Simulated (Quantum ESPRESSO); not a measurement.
Two runs for the Be K edge of atom 2 in BeS (F-43m). Run A: Quantum ESPRESSO XSpectra, PBEsol, full core hole (charged cell), 12-atom cell with 5.9 Å between holes, 5×4×5 k points, dipole transitions, Lorentzian half width 0.4 eV. Run B differs in one choice.

Energy from the lowest empty level; intensity scaled to a mean of 1 over the first 20 eV:

```csv
E (eV),A,B
-2.0,0.08,0.10
-1.5,0.12,0.15
-1.0,0.16,0.22
-0.5,0.25,0.39
0.0,0.47,0.84
0.5,1.02,1.74
1.0,1.99,2.59
1.5,2.72,2.67
2.0,2.51,2.06
2.5,1.99,1.83
3.0,1.74,1.46
3.5,1.36,1.15
4.0,1.09,0.92
4.5,0.88,0.83
5.0,0.84,0.86
5.5,0.85,0.85
6.0,0.86,0.91
6.5,0.92,0.92
7.0,0.91,0.91
7.5,0.89,0.82
8.0,0.80,0.79
8.5,0.79,0.77
9.0,0.76,0.76
9.5,0.77,0.85
10.0,0.87,0.93
10.5,0.94,1.04
11.0,1.07,1.17
11.5,1.17,1.06
12.0,1.01,0.89
12.5,0.86,0.88
13.0,0.92,0.99
13.5,0.96,0.84
14.0,0.81,0.77
14.5,0.75,0.68
15.0,0.66,0.62
15.5,0.61,0.63
16.0,0.64,0.69
16.5,0.71,0.74
17.0,0.73,0.71
17.5,0.70,0.67
18.0,0.67,0.66
18.5,0.65,0.60
19.0,0.57,0.52
19.5,0.51,0.52
20.0,0.53,0.54
20.5,0.54,0.49
21.0,0.47,0.44
21.5,0.43,0.42
22.0,0.43,0.49
22.5,0.52,0.56
23.0,0.55,0.52
23.5,0.51,0.53
24.0,0.55,0.59
24.5,0.61,0.65
25.0,0.66,0.71
25.5,0.73,0.76
26.0,0.75,0.72
26.5,0.70,0.68
27.0,0.67,0.64
27.5,0.63,0.62
28.0,0.62,0.59
28.5,0.57,0.52
29.0,0.50,0.50
29.5,0.51,0.58
30.0,0.61,0.71
30.5,0.73,0.76
31.0,0.76,0.78
31.5,0.79,0.74
32.0,0.69,0.56
```

The database entry behind the starting cell differs from later determinations by our own check (0.1 to 0.3 % short, probably kX units), so it need not match the best structure at ambient conditions.

What was changed?
a) the size of the supercell
b) the k mesh of the field
c) the volume of the cell
d) the broadening

(b): run B changes the k-point spacing of the field to 0.6. The scaled spectrum changes by 17 % r.m.s. A shift of -0.4 eV leaves 1 %. The highest intensity below 16 eV goes from 1.6 eV (2.78) to 1.3 eV (2.80). Other settings could leave a like mark; this is the one that was changed.

Wall times in the study that this comes from, which may hold more runs than are used here (PBEsol, BeS, cutoff 40 Ry), all on 4 MPI ranks of Intel Xeon 6975P-C (Granite Rapids), shared host:

| program | run | atoms | k-mesh | core hole | runs | wall time |
| --- | --- | --- | --- | --- | --- | --- |
| Quantum ESPRESSO's pw.x | SCF | 2 | 9×9×9 | – | 1 | 2.3 s |
| Quantum ESPRESSO's pw.x | SCF | 12 | 4×3×4 | FCH | 1 | 18 s |
| Quantum ESPRESSO's xspectra.x | absorption spectrum | 12 | 5×4×5 | FCH | 2 | 55 to 56 s each |
| Quantum ESPRESSO's pw.x | SCF | 12 | 3×2×3 | FCH | 1 | 9.1 s |

Each time is that of one step. Some steps read the files of earlier runs, which need not all be listed here.

[Banner, clock and machine lines of the logs are left out without a mark of their own.]

[Logs are printed without paths, hosts, clocks, repeated set-up lines and the standing remarks that a program may print on its own settings, such as how far it seeks lower states.]

[Hosts, paths, dates, database ids (printed as entryN), source tags and the programs' standing remarks are cut or masked in the printed files.]

[Lists of maxima count a maximum above −3 eV only where it reaches 4 % of the highest in the window and stands out from its surroundings by 2 % of it (1.5 % where it reaches 55 %); shoulders and weaker maxima are passed over, and of the rest the first, up to two pre-edge ones and the few strongest are named.]

[This study's Quantum ESPRESSO runs used version 7.5.]
